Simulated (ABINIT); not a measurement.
Consider GaP, space group F-43m.

The structure is cubic, space group F-43m (No. 216). Conventional cell: a = 5.320 Å, b = 5.320 Å, c = 5.320 Å, α = 90.00°, β = 90.00°, γ = 90.00°. Nearest to Ga lie 4 P at 2.30 Å. Nearest to P lie 4 Ga at 2.30 Å. Farther neighbours are not listed.

```
Ga P
1.0
    -2.66006    0.00000    2.66006
     0.00000    2.66006    2.66006
    -2.66006    2.66006    0.00000
Ga P
1 1
Direct
  0.00000 0.00000 0.00000
  0.25000 0.25000 0.25000
```

Computed with ABINIT 10.8.3: DFT LDA, scalar-relativistic, plane waves, HGH norm-conserving pseudopotentials. Run with cutoff 24 Ha, 6×6×6 k-mesh, nonlocal form Legendre, fixed occupations, acoustic sum rule “1”, chneut 1.

No LO-TO term; unit eigenvectors of the mass-weighted matrix, from anaddb's displacements.

**Question.** Give the vibrational modes at Γ at this level of theory.

2 atoms give 6 modes, of which three are translations at zero and 3 are optical. In the optical mode the centre of mass rests, so P takes the share M(Ga)/(M(P) + M(Ga)) = 69 % of the kinetic energy. The highest mode in this list at Γ, 369.4 cm⁻¹, has its largest share on P (69 % of the kinetic energy).

The modes at Γ (shares of kinetic energy by element, %):

```tsv
mode	frequency (cm⁻¹)	symmetry	Ga %	P %
1	0.0	acoustic	69	31
2	0.0	acoustic	69	31
3	0.0	acoustic	69	31
4	369.4	T2	31	69
5	369.4	T2	31	69
6	369.4	T2	31	69
```

Displacements in mode 4 (369.4 cm⁻¹), the largest set to 1:
```
Ga1  0.00  0.00  0.44
P2   0.00  0.00 -1.00
```

Measured cost of this study's runs, whether or not they are used above (ABINIT, LDA, GaP, 2 atoms, k-mesh 6×6×6, cutoff 24 Ha), on shared hosts:

| run | hardware | wall time |
| --- | --- | --- |
| single point | 2 MPI ranks of Arm Neoverse V2 | 2.2 s |
| zone-centre linear response | 2 MPI ranks of Arm Neoverse V2 | 2.9 min |
| zone-centre analysis | 1 thread of Arm Neoverse V2 | 0.74 s |

Each time is that of one step. Some steps read the files of earlier runs, which need not all be listed here.

[Host names and launcher messages were left out of these logs when they were recorded.]

[Logs are printed without paths, hosts, clocks, repeated set-up lines and the standing remarks that a program may print on its own settings, such as how far it seeks lower states.]

[Hosts, paths, dates, database ids (printed as entryN), source tags and the programs' standing remarks are cut or masked in the printed files.]
